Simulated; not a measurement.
# LiTaO3 (R3c): Ta_i (4-fold void), q = +1

Wanted: the geometry of Ta_i (4-fold void) at charge +1 in LiTaO3 (R3c), and the states that it brings. We take a cell of 80 host atoms with 1 Ta put in.

Calculated with an electronic-structure code; plane-wave PAW DFT, PBEsol; relaxation and single points of a defect supercell at fixed charge in a uniform background.

**1. The starting structure**

The cell holds 81 atoms: 16 Li, 17 Ta and 48 O. Its edges and angles: a = 10.934 Å, b = 10.934 Å, c = 10.934 Å, α = 56.1°, β = 56.1°, γ = 56.1°. It derives from LiTaO3 (space group R3c). Nearest the centre at fractional (0.372, 0.286, 0.319): Ta81 at 0.00 Å, Li2 at 1.86 Å, O10 at 1.87 Å, O5 at 1.87 Å, O48 at 1.89 Å, Ta4 at 2.14 Å, O9 at 2.39 Å, O27 at 2.45 Å. The cell carries charge +1.

Known beforehand: the electronic dielectric constant, (5.06, 5.06, 5.17), and the static one, (42.66, 42.66, 37.55), from a response run on this crystal (DFPT, PBEsol) at that run's own cell.

The cell's shortest repeat is 10.3 Å.

**2. Geometry, PBEsol**

Each atom starts 0.05 Å or so off its site in a random direction. Forces are taken at one point at (¼, ¼, ¼). The cell holds 1 electron fewer than the neutral one, with a uniform background that keeps it neutral on the whole.

Input file qp1.relax/input.yaml:

```yaml
crystal:
  lattice:
    - [5.13920616, 2.96712202, 9.18299694]
    - [-5.13920616, 2.96712202, 9.18299694]
    - [0.0, -5.93424415, 9.18299691]
  atoms:
    - { symbol: Li, position: [0.14120164, 0.14120164, 0.14120164] }
    - { symbol: Li, position: [0.39120164, 0.39120164, 0.39120164] }
    - { symbol: Ta, position: [0.49959563, 0.49959563, 0.49959563] }
    - { symbol: Ta, position: [0.24959563, 0.24959563, 0.24959563] }
    - { symbol: O, position: [0.43227095, 0.30853345, 0.11249782] }
    - { symbol: O, position: [0.18227095, 0.36249782, 0.05853345] }
    - { symbol: O, position: [0.36249782, 0.05853345, 0.18227095] }
    - { symbol: O, position: [0.05853345, 0.18227095, 0.36249782] }
    - { symbol: O, position: [0.11249782, 0.43227095, 0.30853345] }
    - { symbol: O, position: [0.30853345, 0.11249782, 0.43227095] }
    - { symbol: Li, position: [0.14120164, 0.14120164, 0.64120164] }
    - { symbol: Li, position: [0.39120164, 0.39120164, 0.89120164] }
    - { symbol: Ta, position: [0.49959563, 0.49959563, 0.99959563] }
    - { symbol: Ta, position: [0.24959563, 0.24959563, 0.74959563] }
    - { symbol: O, position: [0.43227095, 0.30853345, 0.61249782] }
    - { symbol: O, position: [0.18227095, 0.36249782, 0.55853345] }
    - { symbol: O, position: [0.36249782, 0.05853345, 0.68227095] }
    - { symbol: O, position: [0.05853345, 0.18227095, 0.86249782] }
    - { symbol: O, position: [0.11249782, 0.43227095, 0.80853345] }
    - { symbol: O, position: [0.30853345, 0.11249782, 0.93227095] }
    - { symbol: Li, position: [0.14120164, 0.64120164, 0.14120164] }
    - { symbol: Li, position: [0.39120164, 0.89120164, 0.39120164] }
    - { symbol: Ta, position: [0.49959563, 0.99959563, 0.49959563] }
    - { symbol: Ta, position: [0.24959563, 0.74959563, 0.24959563] }
    - { symbol: O, position: [0.43227095, 0.80853345, 0.11249782] }
    - { symbol: O, position: [0.18227095, 0.86249782, 0.05853345] }
    - { symbol: O, position: [0.36249782, 0.55853345, 0.18227095] }
    - { symbol: O, position: [0.05853345, 0.68227095, 0.36249782] }
    - { symbol: O, position: [0.11249782, 0.93227095, 0.30853345] }
    - { symbol: O, position: [0.30853345, 0.61249782, 0.43227095] }
    - { symbol: Li, position: [0.14120164, 0.64120164, 0.64120164] }
    - { symbol: Li, position: [0.39120164, 0.89120164, 0.89120164] }
    - { symbol: Ta, position: [0.49959563, 0.99959563, 0.99959563] }
    - { symbol: Ta, position: [0.24959563, 0.74959563, 0.74959563] }
    - { symbol: O, position: [0.43227095, 0.80853345, 0.61249782] }
    - { symbol: O, position: [0.18227095, 0.86249782, 0.55853345] }
    - { symbol: O, position: [0.36249782, 0.55853345, 0.68227095] }
    - { symbol: O, position: [0.05853345, 0.68227095, 0.86249782] }
    - { symbol: O, position: [0.11249782, 0.93227095, 0.80853345] }
    - { symbol: O, position: [0.30853345, 0.61249782, 0.93227095] }
    - { symbol: Li, position: [0.64120164, 0.14120164, 0.14120164] }
    - { symbol: Li, position: [0.89120164, 0.39120164, 0.39120164] }
    - { symbol: Ta, position: [0.99959563, 0.49959563, 0.49959563] }
    - { symbol: Ta, position: [0.74959563, 0.24959563, 0.24959563] }
    - { symbol: O, position: [0.93227095, 0.30853345, 0.11249782] }
    - { symbol: O, position: [0.68227095, 0.36249782, 0.05853345] }
    - { symbol: O, position: [0.86249782, 0.05853345, 0.18227095] }
    - { symbol: O, position: [0.55853345, 0.18227095, 0.36249782] }
    - { symbol: O, position: [0.61249782, 0.43227095, 0.30853345] }
    - { symbol: O, position: [0.80853345, 0.11249782, 0.43227095] }
    - { symbol: Li, position: [0.64120164, 0.14120164, 0.64120164] }
    - { symbol: Li, position: [0.89120164, 0.39120164, 0.89120164] }
    - { symbol: Ta, position: [0.99959563, 0.49959563, 0.99959563] }
    - { symbol: Ta, position: [0.74959563, 0.24959563, 0.74959563] }
    - { symbol: O, position: [0.93227095, 0.30853345, 0.61249782] }
    - { symbol: O, position: [0.68227095, 0.36249782, 0.55853345] }
    - { symbol: O, position: [0.86249782, 0.05853345, 0.68227095] }
    - { symbol: O, position: [0.55853345, 0.18227095, 0.86249782] }
    - { symbol: O, position: [0.61249782, 0.43227095, 0.80853345] }
    - { symbol: O, position: [0.80853345, 0.11249782, 0.93227095] }
    - { symbol: Li, position: [0.64120164, 0.64120164, 0.14120164] }
    - { symbol: Li, position: [0.89120164, 0.89120164, 0.39120164] }
    - { symbol: Ta, position: [0.99959563, 0.99959563, 0.49959563] }
    - { symbol: Ta, position: [0.74959563, 0.74959563, 0.24959563] }
    - { symbol: O, position: [0.93227095, 0.80853345, 0.11249782] }
    - { symbol: O, position: [0.68227095, 0.86249782, 0.05853345] }
    - { symbol: O, position: [0.86249782, 0.55853345, 0.18227095] }
    - { symbol: O, position: [0.55853345, 0.68227095, 0.36249782] }
    - { symbol: O, position: [0.61249782, 0.93227095, 0.30853345] }
    - { symbol: O, position: [0.80853345, 0.61249782, 0.43227095] }
    - { symbol: Li, position: [0.64120164, 0.64120164, 0.64120164] }
    - { symbol: Li, position: [0.89120164, 0.89120164, 0.89120164] }
    - { symbol: Ta, position: [0.99959563, 0.99959563, 0.99959563] }
    - { symbol: Ta, position: [0.74959563, 0.74959563, 0.74959563] }
    - { symbol: O, position: [0.93227095, 0.80853345, 0.61249782] }
    - { symbol: O, position: [0.68227095, 0.86249782, 0.55853345] }
    - { symbol: O, position: [0.86249782, 0.55853345, 0.68227095] }
    - { symbol: O, position: [0.55853345, 0.68227095, 0.86249782] }
    - { symbol: O, position: [0.61249782, 0.93227095, 0.80853345] }
    - { symbol: O, position: [0.80853345, 0.61249782, 0.93227095] }
    - { symbol: Ta, position: [0.37181, 0.285581, 0.319469] }
  host:
    repeats: [2, 2, 2]
    atoms:
      - { symbol: Li, position: [0.28240328, 0.28240328, 0.28240328] }
      - { symbol: Li, position: [0.78240328, 0.78240328, 0.78240328] }
      # ... 8 more atoms of the perfect host
total_charge: 1
basis:
  ecutwfc: 420
  xc_grid: 2
hamiltonian:
  xc: pbesol
kpoints:
  mp_grid: { grid: [1, 1, 1], shift: [0.25, 0.25, 0.25] }
scf:
  occupations: { method: fixed }
  max_iter: 100
output:
  forces: true
  charged_corrections:
    epsilon: [5.06, 5.06, 5.17]
    static_epsilon: [42.66, 42.66, 37.55]
    defect_position: [0.37181, 0.285581, 0.319469]
relax:
  f_tol: 0.02
  max_steps: 80
  random_displacement: { amplitude: 0.05, seed: 8707 }
checkpoint:
  write: "../qp1.relax.run"
  compress: false
  write_wavefunctions: true
  write_every: 100000
```

Started as:

```sh
$ dft run input.yaml --threads 4 --pin off --max-ram 14131MiB --backend cpu --events-out ev --progress --plain --runs-dir out
```

Numbers of over 12 decimals in the logs are rounded to 6 here.

Log:

```text
[... repeated set-up lines and file paths are left out, and long positions are rounded to six places ...]
Engine: dft, aarch64-unknown-linux-gnu
Pseudopotentials: kind: paw
Pseudopotential: Li, paw, valence charge 3, recommended cutoff 420 eV (normal), Li.paw
Pseudopotential: Ta, paw, valence charge 13, recommended cutoff 420 eV (normal), Ta.paw
Pseudopotential: O, paw, valence charge 6, recommended cutoff 420 eV (normal), O.paw
Functional definition: PBEsol
  exchange = pbesol_x
  correlation = pbesol_c
Crystal: 81 atoms, lattice volume = 840.170 Å³
Basis set: ecut = 420 eV, 16399 PW (Γ), exchange–correlation on 150×150×150 points (8 copies of the dense FFT grid, shifted against one another)
Bands: 359, of which v1, the nominal top of the filled ones, is band 278 counted from 1 (277 counted from 0)
Symmetry: 1 space group operations
k-points: 1
Non-local potential: Li, projectors of the file, l = 0: 3, l = 1: 2, l = 2: 1
Non-local potential: Ta, projectors of the file, l = 0: 3, l = 1: 2, l = 2: 2, l = 3: 1
Non-local potential: O, projectors of the file, l = 0: 2, l = 1: 2, l = 2: 1
PAW form: soft (Blöchl's): semilocal exchange-correlation on the pseudo side does not see the compensation charge
PAW frozen core: Ta, regenerated for the run's functional, and the local potential with it (the file was generated under x = pbe(κ = 0.804, μ = 0.219515), c = pbe(β = 0.066725))
PAW frozen core: O, regenerated for the run's functional, and the local potential with it (the file was generated under x = pbe(κ = 0.804, μ = 0.219515), c = pbe(β = 0.066725))
PAW one-centre angular grid: Li, 110 points (default); XC on 64 Gauss nodes
PAW one-centre angular grid: Ta, 590 points (default); XC on 64 Gauss nodes
PAW one-centre angular grid: O, 110 points (default); XC on 64 Gauss nodes
Initial density: superposition of atomic densities (neutral atoms scaled as one to the charged cell's electrons: chi_scale 0, normalization atom), corrected by the library's trained network
Initial wavefunctions: pseudopotential atomic-orbital guess
Functional: x = pbesol(κ = 0.804, μ = 0.123457), c = pbesol(β = 0.046)
SCF iter   1: F=—  HF=-196974.284355 eV  |F-HF|=—  |Δ(HF+E_count)|=         —  Δρ=1.84e-2  dr2=3.02e0  ethr=1.77e-3  ⟨swp⟩=5.0  Hψ=1119  notcnv=0  defer=79
preconditioner: auto → Resta (q_TF=auto, 2.547 Å⁻¹)  ε∞=5.2  [insulator: Δε(μ)=0.359 eV  Ē_g=12.340 eV  n_scr=234 (ndim 8)  ℏωp=25.2 eV  f_vac=0.018  ε∞_Penn≈5.2]
SCF iter   2: F=—  HF=-196973.635623 eV  |F-HF|=—  |Δ(HF+E_count)|=   6.49e-1  Δρ=6.74e-3  dr2=2.86e-1  ethr=5.44e-4  ⟨swp⟩=3.0  Hψ=519  notcnv=0  defer=78
SCF iter   3: F=—  HF=-196973.573684 eV  |F-HF|=—  |Δ(HF+E_count)|=   6.19e-2  Δρ=3.08e-3  dr2=7.76e-2  ethr=5.14e-5  ⟨swp⟩=3.0  Hψ=550  notcnv=0  defer=79
SCF iter   4: F=—  HF=-196973.558185 eV  |F-HF|=—  |Δ(HF+E_count)|=   1.55e-2  Δρ=1.95e-3  dr2=3.08e-2  ethr=1.40e-5  ⟨swp⟩=3.0  Hψ=553  notcnv=0  defer=79
SCF iter   5: F=—  HF=-196973.551925 eV  |F-HF|=—  |Δ(HF+E_count)|=   6.26e-3  Δρ=8.46e-4  dr2=6.79e-3  ethr=5.53e-6  ⟨swp⟩=3.0  Hψ=552  notcnv=0  defer=79
SCF iter   6: F=—  HF=-196973.551263 eV  |F-HF|=—  |Δ(HF+E_count)|=   6.61e-4  Δρ=3.30e-4  dr2=1.05e-3  ethr=1.22e-6  ⟨swp⟩=2.0  Hψ=506  notcnv=0  defer=79
SCF iter   7: F=—  HF=-196973.551141 eV  |F-HF|=—  |Δ(HF+E_count)|=   1.22e-4  Δρ=1.09e-4  dr2=1.42e-4  ethr=1.88e-7  ⟨swp⟩=3.0  Hψ=482  notcnv=0  defer=79
SCF iter   8: F=—  HF=-196973.551136 eV  |F-HF|=—  |Δ(HF+E_count)|=   4.91e-6  Δρ=4.02e-5  dr2=1.62e-5  ethr=2.56e-8  ⟨swp⟩=2.0  Hψ=479  notcnv=0  defer=79
SCF iter   9: F=-196973.551136 eV  HF=-196973.551136 eV  |F-HF|=8.17e-7  |Δ(HF+E_count)|=   9.90e-8  Δρ=1.89e-5  dr2=2.78e-6  ethr=1.80e-9  ⟨swp⟩=4.0  Hψ=1051  notcnv=0
SCF 1 converged in 9 iterations: F = -196973.551136 eV  dr2 = 2.78e-6
  greatest PAW one-centre occupation: 1.000 electrons in one spin orbital (limit 2), on the Li atom at site 1 (counted from 0), in its partial waves of l = 0
relax step   1: F+E_penalty+E_count = -196973.55113552 eV  Δ(F+E_penalty+E_count) = +0.000e0 eV  max|allowed force component| = 2.183e1 eV/Å  Δτ_max = 0.0000 Å  (9 SCF iters, dr2 threshold 1.00e-5 eV, accepted)
[... the SCF cycles and remarks between the steps are left out from here to the last step ...]
relax step   2: F+E_penalty+E_count = -196980.58275223 eV  Δ(F+E_penalty+E_count) = -7.032e0 eV  max|allowed force component| = 6.342e0 eV/Å  Δτ_max = 0.1948 Å  (7 SCF iters, dr2 threshold 1.00e-4 eV, accepted)
relax step   3: F+E_penalty+E_count = -196983.55083133 eV  Δ(F+E_penalty+E_count) = -2.968e0 eV  max|allowed force component| = 3.729e0 eV/Å  Δτ_max = 0.1979 Å  (8 SCF iters, dr2 threshold 1.00e-4 eV, accepted)
relax step   4: F+E_penalty+E_count = -196984.60033864 eV  Δ(F+E_penalty+E_count) = -1.050e0 eV  max|allowed force component| = 1.404e0 eV/Å  Δτ_max = 0.2000 Å  (7 SCF iters, dr2 threshold 1.00e-4 eV, accepted)
relax step   5: F+E_penalty+E_count = -196984.64119343 eV  Δ(F+E_penalty+E_count) = -4.085e-2 eV  max|allowed force component| = 8.835e-1 eV/Å  Δτ_max = 0.2000 Å  (7 SCF iters, dr2 threshold 1.00e-4 eV, accepted)
relax step   6: F+E_penalty+E_count = -196984.91159288 eV  Δ(F+E_penalty+E_count) = -2.704e-1 eV  max|allowed force component| = 1.706e-1 eV/Å  Δτ_max = 0.1262 Å  (6 SCF iters, dr2 threshold 1.00e-4 eV, accepted)
relax step   7: F+E_penalty+E_count = -196984.92499682 eV  Δ(F+E_penalty+E_count) = -1.340e-2 eV  max|allowed force component| = 1.308e-1 eV/Å  Δτ_max = 0.0175 Å  (6 SCF iters, dr2 threshold 1.82e-6 eV, accepted)
relax step   8: F+E_penalty+E_count = -196984.78945093 eV  Δ(F+E_penalty+E_count) = +1.355e-1 eV  max|allowed force component| = 6.421e-1 eV/Å  Δτ_max = 0.1932 Å  (8 SCF iters, dr2 threshold 1.07e-6 eV, rejected (line search))
relax step   9: F+E_penalty+E_count = -196984.93578516 eV  Δ(F+E_penalty+E_count) = -1.079e-2 eV  max|allowed force component| = 3.410e-2 eV/Å  Δτ_max = 0.0464 Å  (10 SCF iters, accepted)
relax step  10: F+E_penalty+E_count = -196984.93665035 eV  Δ(F+E_penalty+E_count) = -8.652e-4 eV  max|allowed force component| = 3.598e-2 eV/Å  Δτ_max = 0.0059 Å  (7 SCF iters, accepted)
SCF iter   1: F=—  HF=-196984.937674 eV  |F-HF|=—  |Δ(HF+E_count)|=         —  Δρ=4.20e-4  dr2=2.47e-3  ethr=2.93e-6  ⟨swp⟩=4.0  Hψ=575  notcnv=0  defer=79
SCF iter   2: F=—  HF=-196984.937344 eV  |F-HF|=—  |Δ(HF+E_count)|=   3.30e-4  Δρ=1.72e-4  dr2=2.67e-4  ethr=4.45e-7  ⟨swp⟩=2.0  Hψ=373  notcnv=0  defer=75
SCF iter   3: F=—  HF=-196984.937312 eV  |F-HF|=—  |Δ(HF+E_count)|=   3.23e-5  Δρ=8.98e-5  dr2=7.13e-5  ethr=4.81e-8  ⟨swp⟩=2.0  Hψ=490  notcnv=0  defer=75
SCF iter   4: F=—  HF=-196984.937401 eV  |F-HF|=—  |Δ(HF+E_count)|=   8.88e-5  Δρ=4.43e-5  dr2=1.71e-5  ethr=1.28e-8  ⟨swp⟩=2.0  Hψ=481  notcnv=0  defer=75
SCF iter   5: F=—  HF=-196984.937397 eV  |F-HF|=—  |Δ(HF+E_count)|=   3.55e-6  Δρ=9.72e-6  dr2=1.42e-6  ethr=3.07e-9  ⟨swp⟩=2.0  Hψ=488  notcnv=0  defer=75
SCF iter   6: F=—  HF=-196984.937397 eV  |F-HF|=—  |Δ(HF+E_count)|=   1.10e-7  Δρ=3.44e-6  dr2=1.51e-7  ethr=2.55e-10  ⟨swp⟩=2.0  Hψ=544  notcnv=0  defer=75
SCF iter   7: F=-196984.937397 eV  HF=-196984.937397 eV  |F-HF|=2.67e-8  |Δ(HF+E_count)|=   2.50e-8  Δρ=2.13e-6  dr2=4.80e-8  ethr=1.80e-11  ⟨swp⟩=4.0  Hψ=1045  notcnv=0
SCF 11 converged in 7 iterations: F = -196984.937397 eV  dr2 = 4.80e-8
relax step  11: F+E_penalty+E_count = -196984.93739695 eV  Δ(F+E_penalty+E_count) = -7.466e-4 eV  max|allowed force component| = 1.861e-2 eV/Å  Δτ_max = 0.0058 Å  (7 SCF iters, accepted)
NSCF: frozen V_eff on 1 k-points
the band table was solved once a step of the walk had ended and its energy, with any forces and stress, was formed, with the checks that follow a solve (1555 applications of the Hamiltonian). They found nothing against the state; [...]
SCF converged after 7 iterations
Free energy (F): -196984.937397 eV
Harris-Foulkes:  -196984.937397 eV  (|F-HF|=2.67e-8)
Internal energy: -196984.937397 eV  (E = F + TS)
E sigma→0 (E₀):  -196984.937397 eV
Fermi energy:    11.620751 eV
--- Per-component energies (eV) ---
  E_band       = -4674.969666
  E_kinetic    = 14950.656692
  E_local      = -32226.799294  (includes V_loc(G=0)·N_el)
  E_nonlocal   = 2080.994860
  E_hartree    = 11276.582280
  E_xc         = -7347.918483
  E_vxc        = -8162.374747  (∫ρ·V_xc dr)
  E_paw        = -148270.168655  (= ΣΔE_a)
  E_vpaw       = -3870.736151  (= ΣTr[D̂ρ^β])
  E_aug_tail   = 0.121042  (compensation charges beyond the density's cutoff)
  E_ewald      = -37453.731647
  E_core_change = 5.325810  (= ΣΔE_core)
  E_smearing   = -0.000000  (= −TS)
  E_closure    = 0.000000  (closes the sum)
  E_deformation_potential = 18.749572  (in the stress; not in F)
  Σ components = -196984.937397   (vs F -196984.937397, Δ=0.00e0)
--- Forces (eV/Å), atoms counted from 1 ---
  atom   1  Li     0.00065205     0.00216503     0.00293627
  atom   2  Li     0.00188102    -0.00823392     0.00109063
  [... 1 atom left out ...]
  atom   4  Ta    -0.00439895    -0.00929271     0.00664039
  atom   5  O      0.00887683     0.00683321    -0.01264100
  [... 3 atoms left out ...]
  atom   9  O     -0.00398525     0.00253970    -0.00394357
  atom  10  O      0.00916086     0.01540634     0.00128181
  [... 5 atoms left out ...]
  atom  16  O      0.00126878    -0.00696684    -0.00205153
  [... 10 atoms left out ...]
  atom  27  O      0.00121621    -0.00296070    -0.01307704
  [... 13 atoms left out ...]
  atom  41  Li     0.00023506     0.00057327    -0.00521466
  [... 6 atoms left out ...]
  atom  48  O     -0.00650176    -0.01596117    -0.00387950
  [... 32 atoms left out ...]
  atom  81  Ta    -0.01689957     0.01371322     0.01452080
  max |Σ_I F_I| component: 3.23e-5 eV/Å
--- Charged-cell corrections in eV (Makov–Payne, q = +1.000 e, ε = [42.660, 42.660, 37.550]) ---
  F (periodic)     = -196984.937397  (uncorrected; the corrections below are reported, never added to it)
  E_corr1          = +0.053693  (monopole, q²α_M/2ε̄L, of the cell on which ε is isotropic)
  F Makov-Payne    = -196984.883704  (F + E_corr1; no measured alignment; for a localised charge, not one spread in a band: unchecked)
  no potential alignment in this run, which stands beside a crystal: run the host's input off dft write-host-input, and read the two finished runs by dft place-levels (neither reads a slab, a wire or a sheet, whose cell leaves a vacuum)
--- Band table (eV) ---
  k-point 0: bands = ["-58.7996", "-58.7412", "-58.7126", "-58.6969", [... 351 left out ...] "18.3062", "18.3401", "18.4346", "18.4824"]
--- Relaxed structure (11 steps of the walk, 10 accepted, 0 SCFs on fresh bases) ---
  F+E_penalty+E_count = -196984.93739695 eV   max|allowed force component| = 1.861e-2 eV/Å
  atoms:
    - { symbol: Li, position: [0.132482, 0.131107, 0.127915] }
    - { symbol: Li, position: [0.412870, 0.422947, 0.405928] }
    [... 1 atom left out ...]
    - { symbol: Ta, position: [0.232058, 0.230552, 0.242184] }
    - { symbol: O, position: [0.432338, 0.298332, 0.107249] }
    [... 3 atoms left out ...]
    - { symbol: O, position: [0.119545, 0.438189, 0.297478] }
    - { symbol: O, position: [0.298572, 0.104611, 0.440713] }
    [... 5 atoms left out ...]
    - { symbol: O, position: [0.200363, 0.363620, 0.533827] }
    [... 10 atoms left out ...]
    - { symbol: O, position: [0.354092, 0.550030, 0.202280] }
    [... 13 atoms left out ...]
    - { symbol: Li, position: [0.659588, 0.132663, 0.132918] }
    [... 6 atoms left out ...]
    - { symbol: O, position: [0.548639, 0.199514, 0.362611] }
    [... 32 atoms left out ...]
    - { symbol: Ta, position: [0.340509, 0.321156, 0.319103] }
```

Elapsed: 2.4 min, on 4 threads of Arm Neoverse V2, shared host; peak memory 2 GiB.

Relaxation path:

| step | energy less that of the first step (eV) | largest force component (eV/Å) |
| --- | --- | --- |
| 1 | 0.0000 | 21.8286 |
| 2 | -7.0316 | 6.3419 |
| 3 | -9.9997 | 3.7292 |
| 4 | -11.0492 | 1.4038 |
| 5 | -11.0901 | 0.8835 |
| 6 | -11.3605 | 0.1706 |
| 7 | -11.3739 | 0.1308 |
| 8 | -11.2383 | 0.6421 |
| 9 | -11.3846 | 0.0341 |
| 10 | -11.3855 | 0.0360 |
| 11 | -11.3863 | 0.0186 |

Relaxation step 8 was tried and not accepted.

The atoms that moved most (Å, from the sites as typed, ahead of the random displacement):

| atom | dx | dy | dz | length |
| --- | --- | --- | --- | --- |
| Li2 | -0.051 | 0.071 | 0.626 | 0.632 |
| Ta4 | 0.008 | -0.065 | -0.404 | 0.409 |
| Ta81 | -0.343 | 0.014 | 0.036 | 0.345 |
| Li1 | 0.008 | 0.022 | -0.294 | 0.295 |
| O16 | 0.088 | 0.203 | -0.050 | 0.227 |
| O27 | 0.001 | -0.169 | 0.029 | 0.172 |
| Li41 | 0.139 | 0.078 | 0.015 | 0.160 |
| O48 | -0.139 | 0.021 | 0.069 | 0.156 |

The largest force component ends at 0.0186 eV/Å, within the tolerance of 0.02 eV/Å. The energy fell by 11.39 eV, counted from the randomly displaced start.

Neighbours of Ta81 at the end:

| atom | distance (Å) |
| --- | --- |
| O5 | 2.051 |
| O48 | 2.073 |
| O9 | 2.093 |
| O16 | 2.117 |
| O27 | 2.133 |
| O10 | 2.145 |
| Li2 | 2.401 |
| Ta4 | 2.539 |

(Part 1 of 2 ends here.)

[Logs are printed without paths, hosts, clocks, repeated set-up lines and the standing remarks that a program may print on its own settings, such as how far it seeks lower states.]

[Hosts, paths, dates, database ids (printed as entryN), source tags and the programs' standing remarks are cut or masked in the printed files.]

[A defect's name tells the site on which it was built; relaxed atoms can leave that site.]

[For some hosts the program warned that the k-mesh of the response run may be too coarse for force constants and the static dielectric constant; such warnings are not shown here.]
